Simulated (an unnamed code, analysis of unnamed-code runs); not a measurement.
# Charge state +1 of Se_Si in Si (Fd-3m), part 2 of 2

How does the lattice of Si (Fd-3m) respond to Se_Si at charge +1, and which states lie at the filling edge? The model is a cell of 64 host atoms with 1 Si taken out and 1 Se put in.

unnamed code; plane-wave PAW DFT, r2SCAN; relaxation and single points of a defect supercell at fixed charge in a uniform background.

So far: The structure; Relaxing the atoms, r2SCAN.

### 3. Single point on the relaxed structure

Level of this step: plane-wave PAW DFT, r2SCAN; single point of a charged defect supercell on the structure relaxed with r2SCAN (unnamed code).

The relaxed structure is kept and the sampling changed to a 2×2×2 shifted mesh. This run also reports how far each state near the gap is spread, and the spin density at the nuclei.

The sampling is now a 2×2×2 shifted mesh.

File qp1_M1.point/input.yaml:

```yaml
crystal:
  checkpoint: "../qp1_M1.relax_smeared.run"
  host: checkpoint
total_charge: 1
basis:
  ecutwfc: 500
  xc_grid: 2
hamiltonian:
  xc: r2scan
kpoints:
  mp_grid: { grid: [2, 2, 2], shift: [0.5, 0.5, 0.5] }
magnetization:
  spin_polarized: true
  initial_magnetization: 1
  spin_locking: { lock_magnetization: hard }
scf:
  occupations: { method: fermi_dirac, width: 0.01 }
  max_iter: 80
output:
  forces: true
  eigenvalues: true
  charged_corrections:
    epsilon: 13.23
    static_epsilon: 13.23
    defect_position: [0.5, 0.5, 0.5]
  eigenstates: { localisation: true }
  populations: true
  efg: {}
checkpoint:
  read: "../qp1_M1.relax_smeared.run"
  write: "../qp1_M1.point.run"
  compress: false
  write_wavefunctions: false
  write_every: 100000
```

Launch:

```sh
dft run input.yaml --threads 4 --pin off --max-ram 8478MiB --backend cpu --events-out ev --progress --plain --runs-dir out
```

Numbers of over 12 decimals in the logs are rounded to 6 here.

Output:

```text
[...]
crystal.checkpoint: the structure is that of <dir>, a `relax` run, at its step 5: its result, under r2scan at a charge of 1 e; 64 atoms read, 0 with a starting moment; crystal.structure_sha256 for this input is
[...]
Crystal: 64 atoms, lattice volume = 1290.932 Å³
Basis set: ecut = 500 eV, 32795 PW (Γ), exchange–correlation on 160×160×160 points (8 copies of the dense FFT grid, shifted against one another)
Bands: 198, of which v1, the nominal top of the filled ones, is band 134 counted from 1 (133 counted from 0)
Symmetry: 1 space group operations
[...]
k-points: 4 of 8 (time reversal used)
[...]
Stability of the state it starts from, as read at its close in the collinear treatment: not read, because the mixer in use, unlike msr1, does not test its closes by its own steps (another_mixer); its run was given moments
Starting moments: Σ|m| = 1 μB on 64 of 64 sites; this step starts from the density that it was given
[...]
SCF iter  11: F=-45744.693952 eV  HF=-45744.693952 eV  |F-HF|=5.40e-9  |Δ(HF+E_count)|=   1.67e-8  Δρ=3.81e-7 (↑3.58e-7 ↓3.81e-7)  dr2=8.41e-9  dr2_τ=1.71e-11  dr2_m=2.19e-10  M=1.000 μB ∫|m|=1.163 μB  ethr=1.10e-11  ⟨swp⟩=3.0  Hψ=3732  notcnv=0
SCF 1 converged in 11 iterations: F = -45744.693952 eV  dr2 = 8.41e-9
[...]
this state was not tested for a lower state beside it, because the mixer in use, unlike msr1, does not test its closes by its own steps (another_mixer; see scf.mixing.algorithm and scf.lower_state_search)
SCF converged after 11 iterations
Magnetization: 1.0000 μB (134.0000 up, 133.0000 down)
Absolute magnetization: 1.1626 μB (∫|ρ↑−ρ↓|, with the PAW one-centre terms)
[...]
Per-site moments (μB) at R_I (Å): [(0.00130063, 0.972619), (0.000168216, 0.969950), (0.000168394, 0.969968), [... 61 left out ...]
Free energy (F): -45744.693952 eV
[...]
Internal energy: -45744.693952 eV  (E = F + TS)
E sigma→0 (E₀):  -45744.693952 eV
Fermi energy:    6.783787 (↑ 6.969880, ↓ 6.350627) eV
[...]
--- Forces (eV/Å), atoms counted from 1 ---
  atom   1  Si     0.00101682     0.00070512     0.00051421
  atom   2  Si     0.02620830    -0.00785655    -0.00994491
  [... 13 atoms left out ...]
  atom  16  Si     0.09762693     0.09763573    -0.09694597
  [... 6 atoms left out ...]
  atom  23  Si     0.09905774    -0.09865133     0.09771912
  [... 3 atoms left out ...]
  atom  27  Si    -0.02128000     0.03054793     0.02277881
  [... 10 atoms left out ...]
  atom  38  Si    -0.09983065     0.09892296     0.09770775
  [... 3 atoms left out ...]
  atom  42  Si     0.02806520    -0.02281649     0.02046984
  [... 14 atoms left out ...]
  atom  57  Se     0.00137410    -0.00183646    -0.00203377
  atom  58  Si    -0.02611013     0.02185105     0.02236353
  atom  59  Si     0.02179209    -0.02627023     0.02277624
  atom  60  Si     0.02278177     0.02270019    -0.02469176
  atom  61  Si    -0.09689436    -0.09699563    -0.09663946
  [... 3 atoms left out ...]
  max |Σ_I F_I| component: 6.89e-3 eV/Å
--- PAW observables at the nuclei: V_zz in 10²¹ V/m², potentials from the cell's mean, atoms counted from 1 ---
  [... 30 lines on atoms farther from the defect left out ...]
  atom  16  Si V_zz =    +8.296639   η = 0.0001   by run symmetry: allowed
            electrostatic potential = -1357.253534 V   contact ρ = 12790.997824 e/Å³   contact ρ_s (e/Å³): all electrons +0.443402, valence +0.403008
  [... 12 lines on atoms farther from the defect left out ...]
  atom  23  Si V_zz =    +8.299200   η = 0.0002   by run symmetry: allowed
[...]
atom  27  Si V_zz =    +0.792009   η = 0.0368   by run symmetry: allowed
[...]
atom  38  Si V_zz =    +8.299704   η = 0.0005   by run symmetry: allowed
[...]
atom  42  Si V_zz =    +0.796657   η = 0.0308   by run symmetry: allowed
[...]
atom  57  Se V_zz =    +0.014662   η = 0.7323   by run symmetry: allowed
[...]
atom  58  Si V_zz =    +0.796415   η = 0.0296   by run symmetry: allowed
[...]
atom  59  Si V_zz =    +0.796029   η = 0.0271   by run symmetry: allowed
[...]
atom  60  Si V_zz =    +0.798146   η = 0.0239   by run symmetry: allowed
[...]
atom  61  Si V_zz =    +8.294860   η = 0.0003   by run symmetry: allowed
[...]
--- Charged-cell corrections in eV (Makov–Payne, q = +1.000 e, ε = 13.230) ---
[...]
E_corr1          = +0.141807  (monopole, q²α_M/2εL)
[...]
--- Band table (eV; the first three rows and the last of 8) ---
[...]
[... further k-points left out ...]
--- Löwdin populations: 64 sites ---
  site symbol       q [e]    m [muB]
     0     Si      3.9524     0.0042
     1     Si      3.9476     0.0013
  [... 13 atoms left out ...]
    15     Si      3.8543     0.1484
  [... 6 atoms left out ...]
    22     Si      3.8543     0.1486
  [... 3 atoms left out ...]
    26     Si      3.9506    -0.0031
  [... 10 atoms left out ...]
    37     Si      3.8544     0.1487
  [... 3 atoms left out ...]
    41     Si      3.9506    -0.0031
  [... 14 atoms left out ...]
    56     Se     15.9727     0.0331
    57     Si      3.9506    -0.0031
    58     Si      3.9506    -0.0031
    59     Si      3.9506    -0.0031
    60     Si      3.8543     0.1483
  [... 3 atoms left out ...]
  spilling = 0.009756 (of n_electrons = 267.000000)
```

Run time: 2.5 min. Hardware: 4 threads of Intel Xeon 6975P-C (Granite Rapids), shared host; peak memory 6.8 GiB.

Under r2SCAN at a 2×2×2 shifted mesh the largest force component on this structure is 0.10 eV/Å.

From eigenstates.tsv, first k-point; energies on the run's zero. The participation number counts the atoms that a state is spread over, of 64; bands count from 0.

```
spin  band  energy (eV)  occupation  participation  largest share on  share
down   127        4.964        1.00           57.2               Si7   0.03
down   128        5.287        1.00           50.0               Si1   0.05
down   129        5.287        1.00           50.0               Si1   0.05
down   130        5.342        1.00           54.1               Si9   0.03
down   131        5.803        1.00           62.0              Si62   0.02
down   132        5.803        1.00           62.0              Si17   0.02
down   133        6.891        0.00           26.5              Si23   0.09
down   134        7.293        0.00           63.1              Si38   0.02
down   135        7.293        0.00           63.1              Si23   0.02
down   136        7.495        0.00           52.6              Si61   0.06
down   137        7.668        0.00           57.2              Si38   0.05
  up   128        5.277        1.00           49.9               Si1   0.05
  up   129        5.277        1.00           49.8               Si1   0.05
  up   130        5.335        1.00           54.2               Si9   0.03
  up   131        5.793        1.00           62.1              Si62   0.02
  up   132        5.793        1.00           62.1              Si17   0.02
  up   133        6.676        1.00           21.3              Si38   0.10
  up   134        7.270        0.00           61.8              Si38   0.03
  up   135        7.270        0.00           61.8              Se57   0.03
  up   136        7.414        0.00           45.9              Si61   0.08
  up   137        7.608        0.00           50.2              Si38   0.06
  up   138        7.609        0.00           50.2              Si16   0.06
```

Under r2SCAN at the first k-point of a 2×2×2 shifted mesh, the highest filled state is spin up, spread over 21 of 64 atoms, and the lowest empty one, 0.21 eV above it, is spin down, spread over 26 of 64 atoms.

Löwdin populations of the atoms near the centre, and their excess over far atoms of the same element, which can also hold differences between inequivalent host sites (the log counts sites from 0):

```csv
atom,distance from the centre (Å),electrons,excess
Se57,0.00,15.973,-
Si61,2.54,3.854,-0.094
Si16,2.54,3.854,-0.094
Si38,2.55,3.854,-0.094
Si23,2.55,3.854,-0.094
Si59,3.87,3.951,0.002
Si58,3.87,3.951,0.002
Si42,3.87,3.951,0.002
```

The largest moments in the atoms' spheres: Si38 0.05, Si23 0.05, Si16 0.05, Si61 0.05, Se57 0.02, Si9 0.01 μB.

Isotropic hyperfine couplings from the contact spin densities (Fermi contact term with core polarisation, no dipolar part), the largest:

| atom | isotope | distance from the centre (Å) | contact spin density (e/Å³) | A (MHz) |
| --- | --- | --- | --- | --- |
| Se57 | 77Se | 0.00 | 12.4 | 1569.3 |
| Si38 | 29Si | 2.55 | 0.444 | -58.5 |
| Si23 | 29Si | 2.55 | 0.444 | -58.4 |
| Si16 | 29Si | 2.54 | 0.443 | -58.4 |
| Si61 | 29Si | 2.54 | 0.443 | -58.3 |
| Si9 | 29Si | 7.70 | 0.397 | -52.3 |
| Si17 | 29Si | 7.70 | 0.397 | -52.3 |
| Si33 | 29Si | 7.70 | 0.397 | -52.2 |
| Si22 | 29Si | 5.94 | 0.0999 | -13.2 |
| Si39 | 29Si | 5.94 | 0.0999 | -13.2 |

From the caveats of place-levels on the r2SCAN run of this state at a 2×2×2 shifted mesh, each cut to its opening words:

- charge +1 (1 μB): how wide its charge is, is not read beside other atoms or cores, and a band state would take no correction
- charge +1 (1 μB): flagged: stability check not made

### 4. Summary of results

```yaml
charge: +1
total_moment: 1.00 μB, locked in the input
energy_gained_in_the_first_finished_relaxation_of_this_state_as_set_up: 1.80 eV, from the randomly displaced start
largest_displacement_from_the_ideal_sites: 0.19 Å
neighbours_of_se57: Si 2.54, Si 2.55, Si 2.55, Si 2.55, Si 3.87, Si 3.87, Si 3.87, Si 3.87, Si 3.87, Si 3.87, Si 3.87, Si 3.87, Si 3.87, Si 3.87 Å
move_of_se57_off_its_site: 0.00 Å
highest_filled_state_at_the_first_k_point: spin up, spread over 21 of 64 atoms
lowest_empty_state_at_the_first_k_point: 0.21 eV above it, spin down, spread over 26 of 64 atoms
```

At charge +1 the cell relaxes by 1.80 eV from its start (a figure that depends in part on that start) in its first finished relaxation; after the last one (r2SCAN) atoms stand up to 0.19 Å from the ideal sites; at the first k-point the highest filled state is spread over 21 of 64 atoms and the lowest empty one lies 0.21 eV above it. place-levels (r2SCAN) holds charge +1 at 1 μB, and puts (+1/0) at 0.57 eV above the valence top, with a gap of 0.77 eV. The energy fell by 1.804 eV from the randomly displaced start; against the sites as typed, Si23 ends farthest off, by 0.19 Å, once the mean shift is taken out. Against a neutral run at the same places, place-levels reads the difference in charge as wide (2.52 Å where it is widest against the cell, wide from 1.89 Å); the carrier so read can be that of either run. Under r2SCAN the spin or a carrier reads as spread out; as far as it is, those hyperfine couplings shrink as the cell grows and aren't those of a centre alone. Keep in mind: r2SCAN makes the gap too small and tends to spread out bound carriers.

[Logs are printed without paths, hosts, clocks, repeated set-up lines and the standing remarks that a program may print on its own settings, such as how far it seeks lower states.]

[Hosts, paths, dates, database ids (printed as entryN), source tags and the programs' standing remarks are cut or masked in the printed files.]

[A defect's name tells the site on which it was built; relaxed atoms can leave that site.]

[For some hosts the program warned that the k-mesh of the response run may be too coarse for force constants and the static dielectric constant; such warnings are not shown here.]
